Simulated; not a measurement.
# V_O (site 2) in Li5SbO5 (C2/m), charge 0

How does the lattice of Li5SbO5 (C2/m) respond to V_O (site 2) at charge 0, and which states lie at the filling edge? The model is a cell of 88 host atoms with 1 O taken out.

Program: an electronic-structure code. Level of theory: plane-wave PAW DFT, PBEsol; relaxation and single points of a defect supercell. Results are calculated unless marked as measured.

## (1) The starting structure

The cell holds 87 atoms: 40 Li, 8 Sb and 39 O. Its edges and angles: a = 10.478 Å, b = 10.478 Å, c = 11.601 Å, α = 107.4°, β = 107.4°, γ = 45.2°. It derives from Li5SbO5 (space group C2/m). Nearest the centre at fractional (0.421, 0.421, 0.341): Li5 at 1.96 Å, Sb82 at 1.98 Å, Li3 at 2.07 Å, Li44 at 2.07 Å, Li22 at 2.07 Å, Li67 at 2.12 Å, O72 at 2.77 Å, O21 at 2.82 Å.

The host's dielectric constants go in as inputs: (3.28, 3.42, 3.24) for the electrons alone, principal values (10.17, 11.71, 14.19) with the ions, from a response run on this crystal (DFPT, PBEsol) at that run's own cell.

The cell's shortest repeat is 8.1 Å.

## (2) Geometry, PBEsol

Each atom starts 0.05 Å or so off its site in a random direction: a symmetric start keeps its symmetry, and would miss off-centre moves and Jahn–Teller distortions. Forces are taken at one point at (¼, ¼, ¼).

Input file q0.relax/input.yaml:

```yaml
crystal:
  lattice:
    - [9.67252098, -4.02857631, -0.00426999]
    - [9.67252098, 4.02857631, -0.00426999]
    - [-3.76185093, 0.0, 10.97365032]
  atoms:
    - { symbol: Li, position: [0.14416166, 0.14416166, 0.32854629] }
    - { symbol: Li, position: [0.0, 0.0, 0.25] }
    - { symbol: Li, position: [0.34427385, 0.34427385, 0.43001391] }
    - { symbol: Li, position: [0.15572615, 0.15572615, 0.06998609] }
    - { symbol: Li, position: [0.35583834, 0.35583834, 0.17145371] }
    - { symbol: Sb, position: [0.0, 0.0, 0.0] }
    - { symbol: O, position: [0.07251339, 0.07251339, 0.41288109] }
    - { symbol: O, position: [0.25, 0.25, 0.0] }
    - { symbol: O, position: [0.07895528, 0.07895528, 0.15926924] }
    - { symbol: O, position: [0.42748661, 0.42748661, 0.08711891] }
    - { symbol: Li, position: [0.14416166, 0.14416166, 0.82854629] }
    - { symbol: Li, position: [0.0, 0.0, 0.75] }
    - { symbol: Li, position: [0.34427385, 0.34427385, 0.93001391] }
    - { symbol: Li, position: [0.15572615, 0.15572615, 0.56998609] }
    - { symbol: Li, position: [0.35583834, 0.35583834, 0.67145371] }
    - { symbol: Sb, position: [0.0, 0.0, 0.5] }
    - { symbol: O, position: [0.07251339, 0.07251339, 0.91288109] }
    - { symbol: O, position: [0.25, 0.25, 0.5] }
    - { symbol: O, position: [0.42104472, 0.42104472, 0.84073076] }
    - { symbol: O, position: [0.07895528, 0.07895528, 0.65926924] }
    - { symbol: O, position: [0.42748661, 0.42748661, 0.58711891] }
    - { symbol: Li, position: [0.14416166, 0.64416166, 0.32854629] }
    - { symbol: Li, position: [0.0, 0.5, 0.25] }
    - { symbol: Li, position: [0.34427385, 0.84427385, 0.43001391] }
    - { symbol: Li, position: [0.15572615, 0.65572615, 0.06998609] }
    - { symbol: Li, position: [0.35583834, 0.85583834, 0.17145371] }
    - { symbol: Sb, position: [0.0, 0.5, 0.0] }
    - { symbol: O, position: [0.07251339, 0.57251339, 0.41288109] }
    - { symbol: O, position: [0.25, 0.75, 0.0] }
    - { symbol: O, position: [0.42104472, 0.92104472, 0.34073076] }
    - { symbol: O, position: [0.07895528, 0.57895528, 0.15926924] }
    - { symbol: O, position: [0.42748661, 0.92748661, 0.08711891] }
    - { symbol: Li, position: [0.14416166, 0.64416166, 0.82854629] }
    - { symbol: Li, position: [0.0, 0.5, 0.75] }
    - { symbol: Li, position: [0.34427385, 0.84427385, 0.93001391] }
    - { symbol: Li, position: [0.15572615, 0.65572615, 0.56998609] }
    - { symbol: Li, position: [0.35583834, 0.85583834, 0.67145371] }
    - { symbol: Sb, position: [0.0, 0.5, 0.5] }
    - { symbol: O, position: [0.07251339, 0.57251339, 0.91288109] }
    - { symbol: O, position: [0.25, 0.75, 0.5] }
    - { symbol: O, position: [0.42104472, 0.92104472, 0.84073076] }
    - { symbol: O, position: [0.07895528, 0.57895528, 0.65926924] }
    - { symbol: O, position: [0.42748661, 0.92748661, 0.58711891] }
    - { symbol: Li, position: [0.64416166, 0.14416166, 0.32854629] }
    - { symbol: Li, position: [0.5, 0.0, 0.25] }
    - { symbol: Li, position: [0.84427385, 0.34427385, 0.43001391] }
    - { symbol: Li, position: [0.65572615, 0.15572615, 0.06998609] }
    - { symbol: Li, position: [0.85583834, 0.35583834, 0.17145371] }
    - { symbol: Sb, position: [0.5, 0.0, 0.0] }
    - { symbol: O, position: [0.57251339, 0.07251339, 0.41288109] }
    - { symbol: O, position: [0.75, 0.25, 0.0] }
    - { symbol: O, position: [0.92104472, 0.42104472, 0.34073076] }
    - { symbol: O, position: [0.57895528, 0.07895528, 0.15926924] }
    - { symbol: O, position: [0.92748661, 0.42748661, 0.08711891] }
    - { symbol: Li, position: [0.64416166, 0.14416166, 0.82854629] }
    - { symbol: Li, position: [0.5, 0.0, 0.75] }
    - { symbol: Li, position: [0.84427385, 0.34427385, 0.93001391] }
    - { symbol: Li, position: [0.65572615, 0.15572615, 0.56998609] }
    - { symbol: Li, position: [0.85583834, 0.35583834, 0.67145371] }
    - { symbol: Sb, position: [0.5, 0.0, 0.5] }
    - { symbol: O, position: [0.57251339, 0.07251339, 0.91288109] }
    - { symbol: O, position: [0.75, 0.25, 0.5] }
    - { symbol: O, position: [0.92104472, 0.42104472, 0.84073076] }
    - { symbol: O, position: [0.57895528, 0.07895528, 0.65926924] }
    - { symbol: O, position: [0.92748661, 0.42748661, 0.58711891] }
    - { symbol: Li, position: [0.64416166, 0.64416166, 0.32854629] }
    - { symbol: Li, position: [0.5, 0.5, 0.25] }
    - { symbol: Li, position: [0.84427385, 0.84427385, 0.43001391] }
    - { symbol: Li, position: [0.65572615, 0.65572615, 0.06998609] }
    - { symbol: Li, position: [0.85583834, 0.85583834, 0.17145371] }
    - { symbol: Sb, position: [0.5, 0.5, 0.0] }
    - { symbol: O, position: [0.57251339, 0.57251339, 0.41288109] }
    - { symbol: O, position: [0.75, 0.75, 0.0] }
    - { symbol: O, position: [0.92104472, 0.92104472, 0.34073076] }
    - { symbol: O, position: [0.57895528, 0.57895528, 0.15926924] }
    - { symbol: O, position: [0.92748661, 0.92748661, 0.08711891] }
    - { symbol: Li, position: [0.64416166, 0.64416166, 0.82854629] }
    - { symbol: Li, position: [0.5, 0.5, 0.75] }
    - { symbol: Li, position: [0.84427385, 0.84427385, 0.93001391] }
    - { symbol: Li, position: [0.65572615, 0.65572615, 0.56998609] }
    - { symbol: Li, position: [0.85583834, 0.85583834, 0.67145371] }
    - { symbol: Sb, position: [0.5, 0.5, 0.5] }
    - { symbol: O, position: [0.57251339, 0.57251339, 0.91288109] }
    - { symbol: O, position: [0.75, 0.75, 0.5] }
    - { symbol: O, position: [0.92104472, 0.92104472, 0.84073076] }
    - { symbol: O, position: [0.57895528, 0.57895528, 0.65926924] }
    - { symbol: O, position: [0.92748661, 0.92748661, 0.58711891] }
  host:
    repeats: [2, 2, 2]
    atoms:
      - { symbol: Li, position: [0.28832333, 0.28832333, 0.65709259] }
      - { symbol: Li, position: [0.0, 0.0, 0.5] }
      # ... 9 more atoms of the perfect host
basis:
  ecutwfc: 420
  xc_grid: 2
hamiltonian:
  xc: pbesol
kpoints:
  mp_grid: { grid: [1, 1, 1], shift: [0.25, 0.25, 0.25] }
scf:
  occupations: { method: fixed }
  max_iter: 80
output:
  forces: true
  charged_corrections:
    epsilon: [3.28, 3.42, 3.24]
    static_epsilon: [[14.06, 0.0, 0.71], [0.0, 11.71, 0.0], [0.71, 0.0, 10.3]]
    defect_position: [0.421045, 0.421045, 0.340731]
relax:
  f_tol: 0.02
  max_steps: 80
  random_displacement: { amplitude: 0.05, seed: 5951 }
checkpoint:
  write: "../q0.relax.run"
  compress: false
  write_wavefunctions: true
  write_every: 100000
```

Command:

```sh
> dft run input.yaml --threads 4 --pin off --max-ram 7536MiB --backend cpu --events-out ev --progress --plain --runs-dir out
```

Numbers of over 12 decimals in the logs are rounded to 6 here.

Output:

```text
[... repeated set-up lines and file paths are left out, and long positions are rounded to six places ...]
Engine: dft, x86_64-unknown-linux-gnu
Pseudopotentials: kind: paw
Pseudopotential: Li, paw, valence charge 3, recommended cutoff 420 eV (normal), Li.paw
Pseudopotential: Sb, paw, valence charge 15, recommended cutoff 420 eV (normal), Sb.paw
Pseudopotential: O, paw, valence charge 6, recommended cutoff 420 eV (normal), O.paw
Functional definition: PBEsol
  exchange = pbesol_x
  correlation = pbesol_c
Crystal: 87 atoms, lattice volume = 855.080 Å³
Basis set: ecut = 420 eV, 16739 PW (Γ), exchange–correlation on 144×144×160 points (8 copies of the dense FFT grid, shifted against one another)
Bands: 324, of which v1, the nominal top of the filled ones, is band 237 counted from 1 (236 counted from 0)
Symmetry: 1 space group operations
k-points: 1
Non-local potential: Li, projectors of the file, l = 0: 3, l = 1: 2, l = 2: 1
Non-local potential: Sb, projectors of the file, l = 0: 2, l = 1: 2, l = 2: 2, l = 3: 2
Non-local potential: O, projectors of the file, l = 0: 2, l = 1: 2, l = 2: 1
PAW form: soft (Blöchl's): semilocal exchange-correlation on the pseudo side does not see the compensation charge
PAW frozen core: Sb, regenerated for the run's functional, and the local potential with it (the file was generated under x = pbe(κ = 0.804, μ = 0.219515), c = pbe(β = 0.066725))
PAW frozen core: O, regenerated for the run's functional, and the local potential with it (the file was generated under x = pbe(κ = 0.804, μ = 0.219515), c = pbe(β = 0.066725))
PAW one-centre angular grid: Li, 110 points (default); XC on 64 Gauss nodes
PAW one-centre angular grid: Sb, 590 points (default); XC on 64 Gauss nodes
PAW one-centre angular grid: O, 110 points (default); XC on 64 Gauss nodes
Initial density: superposition of atomic densities (neutral atoms: chi_scale 0, normalization atom), corrected by the library's trained network
Initial wavefunctions: pseudopotential atomic-orbital guess
Functional: x = pbesol(κ = 0.804, μ = 0.123457), c = pbesol(β = 0.046)
SCF iter   1: F=—  HF=-81321.316963 eV  |F-HF|=—  |Δ(HF+E_count)|=         —  Δρ=1.32e-2  dr2=1.40e0  ethr=1.77e-3  ⟨swp⟩=4.0  Hψ=1056  notcnv=0  defer=83
preconditioner: auto → Resta (q_TF=auto, 2.473 Å⁻¹)  ε∞=3.2  [insulator: Δε(μ)=1.989 eV  Ē_g=15.126 eV  n_scr=210 (ndim 8)  ℏωp=22.5 eV  f_vac=0.085  ε∞_Penn≈3.2]
SCF iter   2: F=—  HF=-81320.910653 eV  |F-HF|=—  |Δ(HF+E_count)|=   4.06e-1  Δρ=2.95e-3  dr2=8.25e-2  ethr=2.96e-4  ⟨swp⟩=2.0  Hψ=437  notcnv=0  defer=85
SCF iter   3: F=—  HF=-81320.888554 eV  |F-HF|=—  |Δ(HF+E_count)|=   2.21e-2  Δρ=1.29e-3  dr2=2.65e-2  ethr=1.74e-5  ⟨swp⟩=2.0  Hψ=361  notcnv=0  defer=85
SCF iter   4: F=—  HF=-81320.880436 eV  |F-HF|=—  |Δ(HF+E_count)|=   8.12e-3  Δρ=6.14e-4  dr2=3.63e-3  ethr=5.60e-6  ⟨swp⟩=2.0  Hψ=480  notcnv=0  defer=85
SCF iter   5: F=—  HF=-81320.879422 eV  |F-HF|=—  |Δ(HF+E_count)|=   1.01e-3  Δρ=3.54e-4  dr2=1.07e-3  ethr=7.66e-7  ⟨swp⟩=2.0  Hψ=491  notcnv=0  defer=85
SCF iter   6: F=—  HF=-81320.879243 eV  |F-HF|=—  |Δ(HF+E_count)|=   1.78e-4  Δρ=8.67e-5  dr2=8.18e-5  ethr=2.25e-7  ⟨swp⟩=2.0  Hψ=373  notcnv=0  defer=85
SCF iter   7: F=—  HF=-81320.879252 eV  |F-HF|=—  |Δ(HF+E_count)|=   9.36e-6  Δρ=5.39e-5  dr2=2.31e-5  ethr=1.73e-8  ⟨swp⟩=2.0  Hψ=402  notcnv=0  defer=85
SCF iter   8: F=-81320.879253 eV  HF=-81320.879252 eV  |F-HF|=1.10e-6  |Δ(HF+E_count)|=   5.09e-7  Δρ=1.27e-5  dr2=1.66e-6  ethr=2.11e-9  ⟨swp⟩=4.0  Hψ=838  notcnv=0
SCF 1 converged in 8 iterations: F = -81320.879253 eV  dr2 = 1.66e-6
  greatest PAW one-centre occupation: 1.000 electrons in one spin orbital (limit 2), on the Li atom at site 46 (counted from 0), in its partial waves of l = 0
relax step   1: F+E_penalty+E_count = -81320.87925304 eV  Δ(F+E_penalty+E_count) = +0.000e0 eV  max|allowed force component| = 2.633e0 eV/Å  Δτ_max = 0.0000 Å  (8 SCF iters, dr2 threshold 1.00e-5 eV, accepted)
[... the SCF cycles and remarks between the steps are left out from here to the last step ...]
relax step   2: F+E_penalty+E_count = -81322.19783391 eV  Δ(F+E_penalty+E_count) = -1.319e0 eV  max|allowed force component| = 1.080e0 eV/Å  Δτ_max = 0.1620 Å  (7 SCF iters, dr2 threshold 1.00e-4 eV, accepted)
relax step   3: F+E_penalty+E_count = -81322.55501548 eV  Δ(F+E_penalty+E_count) = -3.572e-1 eV  max|allowed force component| = 1.038e0 eV/Å  Δτ_max = 0.2000 Å  (7 SCF iters, dr2 threshold 7.30e-5 eV, accepted)
relax step   4: F+E_penalty+E_count = -81322.75656888 eV  Δ(F+E_penalty+E_count) = -2.016e-1 eV  max|allowed force component| = 3.240e-1 eV/Å  Δτ_max = 0.2000 Å  (7 SCF iters, dr2 threshold 1.00e-4 eV, accepted)
relax step   5: F+E_penalty+E_count = -81322.78758735 eV  Δ(F+E_penalty+E_count) = -3.102e-2 eV  max|allowed force component| = 3.028e-1 eV/Å  Δτ_max = 0.2000 Å  (7 SCF iters, dr2 threshold 1.02e-5 eV, accepted)
relax step   6: F+E_penalty+E_count = -81322.84199882 eV  Δ(F+E_penalty+E_count) = -5.441e-2 eV  max|allowed force component| = 6.863e-2 eV/Å  Δτ_max = 0.1262 Å  (7 SCF iters, dr2 threshold 8.93e-6 eV, accepted)
relax step   7: F+E_penalty+E_count = -81322.84720938 eV  Δ(F+E_penalty+E_count) = -5.211e-3 eV  max|allowed force component| = 4.091e-2 eV/Å  Δτ_max = 0.0587 Å  (8 SCF iters, accepted)
SCF iter   1: F=—  HF=-81322.850740 eV  |F-HF|=—  |Δ(HF+E_count)|=         —  Δρ=1.01e-3  dr2=4.64e-3  ethr=1.03e-5  ⟨swp⟩=5.0  Hψ=605  notcnv=0  defer=85
SCF iter   2: F=—  HF=-81322.850281 eV  |F-HF|=—  |Δ(HF+E_count)|=   4.59e-4  Δρ=5.38e-4  dr2=1.47e-3  ethr=9.79e-7  ⟨swp⟩=1.0  Hψ=332  notcnv=0  defer=85
SCF iter   3: F=—  HF=-81322.850230 eV  |F-HF|=—  |Δ(HF+E_count)|=   5.09e-5  Δρ=3.13e-4  dr2=7.22e-4  ethr=3.10e-7  ⟨swp⟩=2.0  Hψ=395  notcnv=0  defer=83
SCF iter   4: F=—  HF=-81322.850098 eV  |F-HF|=—  |Δ(HF+E_count)|=   1.32e-4  Δρ=4.89e-5  dr2=1.30e-5  ethr=1.52e-7  ⟨swp⟩=2.0  Hψ=395  notcnv=0  defer=83
SCF iter   5: F=—  HF=-81322.849463 eV  |F-HF|=—  |Δ(HF+E_count)|=   6.35e-4  Δρ=2.49e-5  dr2=4.00e-6  ethr=2.74e-9  ⟨swp⟩=2.0  Hψ=478  notcnv=0  defer=83
SCF iter   6: F=—  HF=-81322.849464 eV  |F-HF|=—  |Δ(HF+E_count)|=   3.07e-7  Δρ=7.12e-6  dr2=3.54e-7  ethr=8.43e-10  ⟨swp⟩=2.0  Hψ=395  notcnv=0  defer=83
SCF iter   7: F=-81322.849464 eV  HF=-81322.849464 eV  |F-HF|=1.61e-8  |Δ(HF+E_count)|=   1.51e-7  Δρ=2.66e-6  dr2=5.50e-8  ethr=2.11e-11  ⟨swp⟩=4.0  Hψ=939  notcnv=0
SCF 8 converged in 7 iterations: F = -81322.849464 eV  dr2 = 5.50e-8
relax step   8: F+E_penalty+E_count = -81322.84946381 eV  Δ(F+E_penalty+E_count) = -2.254e-3 eV  max|allowed force component| = 1.538e-2 eV/Å  Δτ_max = 0.0230 Å  (7 SCF iters, accepted)
NSCF: frozen V_eff on 1 k-points
the band table was solved once a step of the walk had ended and its energy, with any forces and stress, was formed, with the checks that follow a solve (1509 applications of the Hamiltonian). They found nothing against the state; [...]
SCF converged after 7 iterations
Free energy (F): -81322.849464 eV
Harris-Foulkes:  -81322.849464 eV  (|F-HF|=1.61e-8)
Internal energy: -81322.849464 eV  (E = F + TS)
E sigma→0 (E₀):  -81322.849464 eV
Fermi energy:    6.244365 eV
--- Per-component energies (eV) ---
  E_band       = -5090.957683
  E_kinetic    = 9456.432587
  E_local      = -36054.886686  (includes V_loc(G=0)·N_el)
  E_nonlocal   = 3547.952577
  E_hartree    = 14462.609517
  E_xc         = -4408.515246
  E_vxc        = -5029.800813  (∫ρ·V_xc dr)
  E_paw        = -42798.651548  (= ΣΔE_a)
  E_vpaw       = -5935.969016  (= ΣTr[D̂ρ^β])
  E_aug_tail   = 0.095905  (compensation charges beyond the density's cutoff)
  E_ewald      = -25531.917653
  E_core_change = 4.031085  (= ΣΔE_core)
  E_smearing   = -0.000000  (= −TS)
  E_closure    = 0.000000  (closes the sum)
  Σ components = -81322.849464   (vs F -81322.849464, Δ=0.00e0)
--- Forces (eV/Å), atoms counted from 1 ---
  atom   1  Li    -0.00032990     0.00076914     0.00372664
  atom   2  Li    -0.00306668    -0.00012534     0.00453384
  atom   3  Li    -0.00086486    -0.00259114     0.00226091
  [... 1 atom left out ...]
  atom   5  Li    -0.00122001    -0.00168686     0.00652685
  [... 15 atoms left out ...]
  atom  21  O      0.00082123    -0.00290519     0.00180030
  atom  22  Li    -0.00006698     0.00084710     0.00706055
  [... 17 atoms left out ...]
  atom  40  O     -0.00210429     0.00944441    -0.00577542
  [... 3 atoms left out ...]
  atom  44  Li     0.00059961    -0.00122109     0.00182113
  [... 17 atoms left out ...]
  atom  62  O     -0.00043413    -0.00488295     0.00543461
  [... 4 atoms left out ...]
  atom  67  Li    -0.00422930     0.00343315     0.00718517
  [... 4 atoms left out ...]
  atom  72  O      0.00560657    -0.00195323    -0.00048461
  [... 9 atoms left out ...]
  atom  82  Sb    -0.01193950    -0.00021955    -0.01455576
  [... 5 atoms left out ...]
  max |Σ_I F_I| component: 1.87e-5 eV/Å
--- Band table (eV) ---
  k-point 0: bands = ["-37.5762", "-37.5225", "-37.5140", "-37.4739", [... 316 left out ...] "16.9786", "17.0180", "17.1080", "17.1590"]
--- Relaxed structure (8 steps of the walk, 8 accepted, 0 SCFs on fresh bases) ---
  F+E_penalty+E_count = -81322.84946381 eV   max|allowed force component| = 1.538e-2 eV/Å
  atoms:
    - { symbol: Li, position: [0.140455, 0.141262, 0.325957] }
    - { symbol: Li, position: [0.005580, -0.007364, 0.251452] }
    - { symbol: Li, position: [0.339339, 0.339364, 0.451046] }
    [... 1 atom left out ...]
    - { symbol: Li, position: [0.351646, 0.349585, 0.153221] }
    [... 15 atoms left out ...]
    - { symbol: O, position: [0.428435, 0.418728, 0.595110] }
    - { symbol: Li, position: [0.122609, 0.651841, 0.325957] }
    [... 17 atoms left out ...]
    - { symbol: O, position: [0.243524, 0.764531, 0.528439] }
    [... 3 atoms left out ...]
    - { symbol: Li, position: [0.669303, 0.119002, 0.332258] }
    [... 17 atoms left out ...]
    - { symbol: O, position: [0.746929, 0.240268, 0.470480] }
    [... 4 atoms left out ...]
    - { symbol: Li, position: [0.509846, 0.520552, 0.243145] }
    [... 4 atoms left out ...]
    - { symbol: O, position: [0.565362, 0.582968, 0.404987] }
    [... 9 atoms left out ...]
    - { symbol: Sb, position: [0.483919, 0.496734, 0.484551] }
    [... 5 atoms left out ...]
```

Elapsed: 2.1 min, on 4 threads of Intel Xeon Platinum 8259CL at 2.50GHz (Skylake/Cascade Lake), shared host; peak memory 1.9 GiB.

Relaxation path:

| step | energy less that of the first step (eV) | largest force component (eV/Å) |
| --- | --- | --- |
| 1 | 0.0000 | 2.6327 |
| 2 | -1.3186 | 1.0804 |
| 3 | -1.6758 | 1.0382 |
| 4 | -1.8773 | 0.3240 |
| 5 | -1.9083 | 0.3028 |
| 6 | -1.9627 | 0.0686 |
| 7 | -1.9680 | 0.0409 |
| 8 | -1.9702 | 0.0154 |

The atoms that moved most (Å, from the sites as typed, ahead of the random displacement, the mean shift of all atoms taken out):

| atom | dx | dy | dz | length |
| --- | --- | --- | --- | --- |
| Li67 | 0.319 | 0.038 | -0.074 | 0.330 |
| O40 | -0.030 | 0.080 | 0.314 | 0.325 |
| O62 | -0.014 | -0.032 | -0.322 | 0.324 |
| Li3 | -0.175 | -0.005 | 0.232 | 0.291 |
| O84 | 0.072 | 0.000 | -0.268 | 0.277 |
| O73 | 0.032 | -0.005 | 0.272 | 0.274 |
| O18 | -0.015 | 0.003 | 0.234 | 0.235 |
| Sb82 | -0.130 | 0.047 | -0.168 | 0.217 |

The largest force component ends at 0.0154 eV/Å, within the tolerance of 0.02 eV/Å. The energy fell by 1.97 eV, counted from the randomly displaced start.

Neighbours of the ideal centre at the end:

| atom | distance (Å) |
| --- | --- |
| Sb82 | 1.769 |
| Li5 | 2.159 |
| Li22 | 2.220 |
| Li44 | 2.272 |
| Li3 | 2.334 |
| Li67 | 2.437 |
| O62 | 2.651 |
| O72 | 2.811 |

(Part 1 of 2 ends here.)

[Logs are printed without paths, hosts, clocks, repeated set-up lines and the standing remarks that a program may print on its own settings, such as how far it seeks lower states.]

[Hosts, paths, dates, database ids (printed as entryN), source tags and the programs' standing remarks are cut or masked in the printed files.]

[A defect's name tells the site on which it was built; relaxed atoms can leave that site.]

[For some hosts the program warned that the k-mesh of the response run may be too coarse for force constants and the static dielectric constant; such warnings are not shown here.]
